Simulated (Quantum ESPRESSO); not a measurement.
# CdS (Hawleyite): interpolated phonons against the q mesh, part 2 of 2

How many wavevectors do the phonons of CdS (Hawleyite) need?

Quantum ESPRESSO 7.5; DFT LDA, scalar-relativistic, plane waves, GBRV ultrasoft pseudopotentials.

So far, highest frequency (cm⁻¹): step 8 (dispersion) 308; step 14 (q mesh 1×1×1) 293. The relaxed cell has a = 5.762 Å (conventional setting).

## Step 17: Linear response on the mesh, q mesh 2×2×2

Linear response treats each wavevector in the unit cell, with no supercell; the 2×2×2 mesh fixes the range of the force constants to be had.

It starts from a fresh copy of the ground state of step 5.

File ph.in:

```
phonons
&inputph
   prefix = 'x'
   outdir = './tmp'
   fildyn = 'x.dyn'
   tr2_ph = 1.0d-18
   epsil = .true.
   ldisp = .true.
   nq1 = 2
   nq2 = 2
   nq3 = 2
/
```

On the command line:

```bash
> OMP_NUM_THREADS=1 mpirun -n 4 ph.x -nk 4 -in ph.in > ph.out
```

Wall time 2.6 min (4 MPI ranks of INTEL XEON PLATINUM 8581C at 2.10GHz (Emerald Rapids), shared host).

Numbers from this step:

* lowest mode on the q mesh (acoustic ones at the zone centre apart): 39.84 cm⁻¹

Frequencies (cm⁻¹) at each irreducible wavevector; negative means imaginary. Frequencies by wavevector:

| q (fractions) | star | mode 1 | mode 2 | mode 3 | mode 4 | mode 5 | mode 6 |
| --- | --- | --- | --- | --- | --- | --- | --- |
| 0 0 0 | 1 | -8.07 | -8.07 | -8.07 | 245.2 | 245.2 | 245.2 |
| 0 0 -0.5 | 4 | 39.84 | 39.84 | 138.2 | 265.1 | 265.1 | 308.1 |
| 0 -0.5 -0.5 | 3 | 51.73 | 51.73 | 151.4 | 287.5 | 287.5 | 296.8 |

## Step 18: Fourier transform to real space, q mesh 2×2×2

File q2r.in:

```
&input
   fildyn = 'x.dyn'
   zasr = 'simple'
   flfrc = 'x.fc'
/
```

On the command line:

```bash
> q2r.x < q2r.in > q2r.out
```

Wall time 0.6 s (1 thread).

## Step 19: Dispersion, q mesh 2×2×2

File matdyn.in:

```
&input
   asr = 'simple'
   flfrc = 'x.fc'
   flfrq = 'x.freq'
   flvec = 'x.modes'
   q_in_band_form = .true.
   q_in_cryst_coord = .true.
/
8
  0.0000000   0.0000000   0.0000000  12  ! GAMMA
 -0.0000000   0.5000000   0.5000000  12  ! X
 -0.0000000   0.6250000   0.3750000   1  ! U
 -0.3750000   0.3750000  -0.0000000  12  ! K
  0.0000000   0.0000000   0.0000000  12  ! GAMMA
 -0.0000000   0.5000000  -0.0000000  12  ! L
 -0.2500000   0.5000000   0.2500000  12  ! W
 -0.0000000   0.5000000   0.5000000   1  ! X
```

On the command line:

```bash
> matdyn.x -in matdyn.in > matdyn.out
```

The job ended after 0.58 s (1 thread).

Matdyn.x, sum rule simple. Phonon branches along the path, in cm⁻¹:

| point | branch 1 | branch 2 | branch 3 | branch 4 | branch 5 | branch 6 |
| --- | --- | --- | --- | --- | --- | --- |
| Γ | 0 | 0 | 0 | 245 | 245 | 293 |
| halfway | 38 | 38 | 109 | 266 | 266 | 294 |
| X | 52 | 52 | 152 | 288 | 288 | 297 |
| halfway | 52 | 64 | 148 | 286 | 287 | 297 |
| U | 50 | 84 | 138 | 281 | 286 | 299 |
| jump to K | 50 | 84 | 138 | 281 | 286 | 299 |
| halfway | 34 | 66 | 104 | 258 | 268 | 297 |
| Γ | 0 | 0 | 0 | 245 | 245 | 293 |
| halfway | 30 | 30 | 103 | 255 | 255 | 299 |
| L | 41 | 41 | 138 | 265 | 265 | 308 |
| halfway | 49 | 79 | 132 | 274 | 277 | 303 |
| W | 64 | 85 | 134 | 282 | 289 | 298 |
| halfway | 58 | 68 | 144 | 284 | 288 | 297 |
| X | 52 | 52 | 152 | 288 | 288 | 297 |

## Step 20: Sums over the zone, q mesh 2×2×2

File matdyn.in:

```
&input
   asr = 'simple'
   flfrc = 'x.fc'
   dos = .true.
   fldos = 'x.dos'
   nk1 = 14
   nk2 = 14
   nk3 = 14
   deltaE = 1.0
/
```

On the command line:

```bash
> matdyn.x -in matdyn.in > matdyn.out
```

Run time: 2.1 s. Hardware: 1 thread.

Read from the output:

| Property | Result |
| --- | --- |
| zero-point energy per atom | 33.4 meV |
| heat capacity at 300 K | 23.03 J/(mol atoms K) |
| vibrational entropy at 300 K | 35.96 J/(mol atoms K) |

The phonon density of states has structure finer than the step of the table below, so its rows give means over 10 cm⁻¹, whole bins alone (the curve runs from 0 to 308 cm⁻¹). Peaks (cm⁻¹: height): total 52.0: 0.0651, 132.0: 0.0726, 280.0: 0.0825, 300.0: 0.140; Cd 52.0: 0.0558, 86.0: 0.0276, 132.0: 0.0703, 268.0: 0.0111, 300.0: 0.0119; S 280.0: 0.0742, 300.0: 0.129.

Tetrahedra. Table of phonon density of states by wavenumber; means over each step; values in 1/cm⁻¹/cell:

| wavenumber (cm⁻¹) | total | Cd | S |
| --- | --- | --- | --- |
| 10 | 8.0e-4 | 6.3e-4 | 1.7e-4 |
| 20 | 0.00394 | 0.00312 | 8.2e-4 |
| 30 | 0.0123 | 0.00993 | 0.00237 |
| 40 | 0.0395 | 0.0327 | 0.00678 |
| 50 | 0.0591 | 0.0503 | 0.00886 |
| 60 | 0.0306 | 0.0263 | 0.00430 |
| 70 | 0.0226 | 0.0195 | 0.00310 |
| 80 | 0.0264 | 0.0230 | 0.00343 |
| 90 | 0.0130 | 0.0113 | 0.00168 |
| 100 | 0.00428 | 0.00371 | 5.8e-4 |
| 110 | 0.00700 | 0.00622 | 7.8e-4 |
| 120 | 0.0138 | 0.0127 | 0.00110 |
| 130 | 0.0447 | 0.0430 | 0.00166 |
| 140 | 0.0193 | 0.0189 | 4.2e-4 |
| 150 | 0.00315 | 0.00312 | 2.8e-5 |
| 160 | 0 | 0 | 0 |
| 170 | 0 | 0 | 0 |
| 180 | 0 | 0 | 0 |
| 190 | 0 | 0 | 0 |
| 200 | 0 | 0 | 0 |
| 210 | 0 | 0 | 0 |
| 220 | 0 | 0 | 0 |
| 230 | 0 | 0 | 0 |
| 240 | 2.8e-5 | 6.0e-6 | 2.2e-5 |
| 250 | 0.00957 | 0.00196 | 0.00761 |
| 260 | 0.0311 | 0.00569 | 0.0254 |
| 270 | 0.0671 | 0.0104 | 0.0567 |
| 280 | 0.0747 | 0.00790 | 0.0668 |
| 290 | 0.0226 | 0.00248 | 0.0201 |
| 300 | 0.0875 | 0.00709 | 0.0804 |

## Step 21: Side by side: q mesh 4x4x4 and q mesh 2x2x2

Worked out from the results:

```
root-mean-square difference on the path : 4.1 cm⁻¹
largest difference on the path          : 20 cm⁻¹
```

The two runs side by side. Further quantities:

| quantity | q mesh 4x4x4 | q mesh 2x2x2 |
| --- | --- | --- |
| CPU time (s, shared host) | 4900 | 640 |

## Step 22: Linear response on the mesh, q mesh 3×3×3

Linear response treats each wavevector in the unit cell, with no supercell; the 3×3×3 mesh fixes the range of the force constants to be had.

It starts from a fresh copy of the ground state of step 5.

Edit ph.in of step 17 so:

```diff
@@ -8,5 +8,5 @@
    ldisp = .true.
-   nq1 = 2
-   nq2 = 2
-   nq3 = 2
+   nq1 = 3
+   nq2 = 3
+   nq3 = 3
 /
```

On the command line:

```bash
> OMP_NUM_THREADS=1 mpirun -n 4 ph.x -nk 4 -in ph.in > ph.out
```

Wall time 11 min (4 MPI ranks).

Numbers from this step:

```
lowest mode on the q mesh (acoustic ones at the zone centre apart) : 37.02 cm⁻¹
```

Frequencies (cm⁻¹) at each irreducible wavevector; negative means imaginary. Frequencies by wavevector:

| q (fractions) | star | mode 1 | mode 2 | mode 3 | mode 4 | mode 5 | mode 6 |
| --- | --- | --- | --- | --- | --- | --- | --- |
| 0 0 0 | 1 | -8.07 | -8.07 | -8.07 | 245.2 | 245.2 | 245.2 |
| 0 0 0.3333 | 8 | 37.02 | 37.02 | 122 | 261 | 261 | 305.1 |
| 0 0.3333 0.3333 | 6 | 50.28 | 50.28 | 130.1 | 278.7 | 278.7 | 298 |
| 0 0.3333 -0.3333 | 12 | 50.21 | 74.29 | 137.5 | 277 | 287.5 | 306.1 |

## Step 23: Fourier transform to real space, q mesh 3×3×3

q2r.in is that of step 18.

On the command line:

```bash
> q2r.x < q2r.in > q2r.out
```

Elapsed: 0.6 s, on 1 thread.

## Step 24: Dispersion, q mesh 3×3×3

File matdyn.in:

```
&input
   asr = 'simple'
   flfrc = 'x.fc'
   flfrq = 'x.freq'
   flvec = 'x.modes'
   q_in_band_form = .true.
   q_in_cryst_coord = .true.
/
8
  0.0000000   0.0000000   0.0000000  12  ! GAMMA
 -0.0000000   0.5000000   0.5000000  12  ! X
 -0.0000000   0.6250000   0.3750000   1  ! U
 -0.3750000   0.3750000  -0.0000000  12  ! K
  0.0000000   0.0000000   0.0000000  12  ! GAMMA
 -0.0000000   0.5000000  -0.0000000  12  ! L
 -0.2500000   0.5000000   0.2500000  12  ! W
 -0.0000000   0.5000000   0.5000000   1  ! X
```

On the command line:

```bash
> matdyn.x -in matdyn.in > matdyn.out
```

Elapsed: 0.58 s, on 1 thread.

Matdyn.x, sum rule simple. The phonon branches at the labelled points (cm⁻¹):

| point | branch 1 | branch 2 | branch 3 | branch 4 | branch 5 | branch 6 |
| --- | --- | --- | --- | --- | --- | --- |
| Γ | 0 | 0 | 0 | 245 | 245 | 293 |
| halfway | 42 | 42 | 105 | 268 | 268 | 295 |
| X | 58 | 58 | 152 | 289 | 289 | 303 |
| halfway | 58 | 63 | 149 | 287 | 290 | 304 |
| U | 54 | 71 | 143 | 282 | 290 | 305 |
| jump to K | 54 | 71 | 143 | 282 | 290 | 305 |
| halfway | 29 | 61 | 107 | 258 | 271 | 299 |
| Γ | 0 | 0 | 0 | 245 | 245 | 293 |
| halfway | 30 | 30 | 102 | 256 | 256 | 300 |
| L | 45 | 45 | 138 | 266 | 266 | 311 |
| halfway | 50 | 68 | 136 | 274 | 280 | 308 |
| W | 65 | 66 | 142 | 286 | 290 | 304 |
| halfway | 62 | 62 | 147 | 288 | 290 | 304 |
| X | 58 | 58 | 152 | 289 | 289 | 303 |

## Step 25: Sums over the zone, q mesh 3×3×3

File matdyn.in:

```
&input
   asr = 'simple'
   flfrc = 'x.fc'
   dos = .true.
   fldos = 'x.dos'
   nk1 = 14
   nk2 = 14
   nk3 = 14
   deltaE = 1.0
/
```

On the command line:

```bash
> matdyn.x -in matdyn.in > matdyn.out
```

The job ended after 2.2 s (1 thread).

This step gave:

```yaml
zero_point_energy_per_atom: 33.5 meV
heat_capacity_at_300_k: 23.01 J/(mol atoms K)
vibrational_entropy_at_300_k: 36.12 J/(mol atoms K)
```

The phonon density of states has structure finer than the step of the table below, so its rows give means over 10 cm⁻¹, whole bins alone (the curve runs from 0 to 310 cm⁻¹). Peaks (cm⁻¹: height): total 58.0: 0.0684, 136.0: 0.0697, 284.0: 0.0732, 306.0: 0.127; Cd 58.0: 0.0596, 70.0: 0.0493, 136.0: 0.0676, 268.0: 0.0101, 306.0: 0.00977; S 284.0: 0.0668, 306.0: 0.118.

Tetrahedra. Table of phonon density of states by wavenumber; means over each step; values in 1/cm⁻¹/cell:

| wavenumber (cm⁻¹) | total | Cd | S |
| --- | --- | --- | --- |
| 10 | 0.00110 | 8.7e-4 | 2.4e-4 |
| 20 | 0.00490 | 0.00389 | 0.00101 |
| 30 | 0.0126 | 0.0102 | 0.00243 |
| 40 | 0.0299 | 0.0247 | 0.00516 |
| 50 | 0.0605 | 0.0514 | 0.00911 |
| 60 | 0.0534 | 0.0465 | 0.00690 |
| 70 | 0.0397 | 0.0351 | 0.00457 |
| 80 | 0.00252 | 0.00213 | 3.9e-4 |
| 90 | 0.00282 | 0.00238 | 4.4e-4 |
| 100 | 0.00413 | 0.00357 | 5.6e-4 |
| 110 | 0.00635 | 0.00563 | 7.2e-4 |
| 120 | 0.0108 | 0.00987 | 9.2e-4 |
| 130 | 0.0264 | 0.0251 | 0.00130 |
| 140 | 0.0388 | 0.0380 | 8.3e-4 |
| 150 | 0.00569 | 0.00564 | 4.5e-5 |
| 160 | 0 | 0 | 0 |
| 170 | 0 | 0 | 0 |
| 180 | 0 | 0 | 0 |
| 190 | 0 | 0 | 0 |
| 200 | 0 | 0 | 0 |
| 210 | 0 | 0 | 0 |
| 220 | 0 | 0 | 0 |
| 230 | 0 | 0 | 0 |
| 240 | 2.0e-5 | 4.5e-6 | 1.5e-5 |
| 250 | 0.00807 | 0.00167 | 0.00640 |
| 260 | 0.0273 | 0.00505 | 0.0223 |
| 270 | 0.0603 | 0.00941 | 0.0509 |
| 280 | 0.0687 | 0.00772 | 0.0610 |
| 290 | 0.0374 | 0.00315 | 0.0342 |
| 300 | 0.0536 | 0.00465 | 0.0489 |

## Step 26: The two compared: q mesh 4x4x4 and q mesh 3x3x3

Numbers from this step:

| Item | Value |
| --- | --- |
| root-mean-square difference on the path | 2.6 cm⁻¹ |
| largest difference on the path | 7.9 cm⁻¹ |

The two runs side by side. Further quantities:

| quantity | q mesh 4x4x4 | q mesh 3x3x3 |
| --- | --- | --- |
| CPU time (s, shared host) | 4900 | 2600 |

## Step 27: What came out

```yaml
space_group_after_relaxation: F-43m
volume_per_atom: 23.9 Å³
gap_on_the_k_mesh: 0.905 eV
highest_optical_zone_centre_mode_no_lo_to_term: 245.3 cm⁻¹
highest_mode_moved_by_the_lo_to_term_probably_not_converged_in_the_k_mesh: 293.2 cm⁻¹
mean_high_frequency_dielectric_constant_probably_not_converged_in_the_k_mesh: 7.68
largest_born_charge_in_size_third_of_the_trace_probably_not_converged_in_the_k_mesh: 2.20 e
mean_static_dielectric_constant_probably_not_converged_in_the_k_mesh: 11.0
q_mesh: 4×4×4
lowest_mode_on_the_q_mesh_acoustic_ones_at_the_zone_centre_apart: 32.5 cm⁻¹
zero_point_energy_per_atom: 33.7 meV
heat_capacity_at_300_k: 23.0 J/(mol atoms K)
vibrational_entropy_at_300_k: 35.8 J/(mol atoms K)
imaginary_modes_on_the_q_mesh: none
```

**Reading.** On the path the q mesh 1x1x1 and the q mesh 4x4x4 part by 46.7 cm⁻¹ in the root mean square and 74 cm⁻¹ at most; the first costs 4 % of the second's CPU time. On the path the q mesh 2x2x2 and the q mesh 4x4x4 part by 4.1 cm⁻¹ in the root mean square and 20 cm⁻¹ at most; the first costs 13 % of the second's CPU time. On the path the q mesh 3x3x3 and the q mesh 4x4x4 part by 2.6 cm⁻¹ in the root mean square and 8 cm⁻¹ at most; the first costs 53 % of the second's CPU time. The two densest meshes agree within a few cm⁻¹, so the bands are converged to that level. Each mesh is exact only on its own points: even meshes hold the zone-boundary points at one half, odd ones interpolate them. CdS (Hawleyite) is dynamically stable on the 4×4×4 mesh; its spectrum reaches 308 cm⁻¹. At the LDA level the optical modes of CdS (Hawleyite) at the zone centre (no LO-TO term) lie at 245 cm⁻¹. Along the directions run, the highest mode that the macroscopic field moves lies at 293 cm⁻¹. Lattice motion raises the mean dielectric constant from 7.677 to 10.97. ε∞, the Born charges and what follows from them are probably not converged in the k mesh. The Lyddane-Sachs-Teller relation holds: (ωLO/ωTO)² is 1.43 and ε₀/ε∞ is 1.43. These are harmonic frequencies at zero temperature: anharmonic shifts and linewidths and thermal expansion are left out.

[Host names and launcher messages were left out of these logs when they were recorded.]

[Logs are printed without paths, hosts, clocks, repeated set-up lines and the standing remarks that a program may print on its own settings, such as how far it seeks lower states.]

[Hosts, paths, dates, database ids (printed as entryN), source tags and the programs' standing remarks are cut or masked in the printed files.]
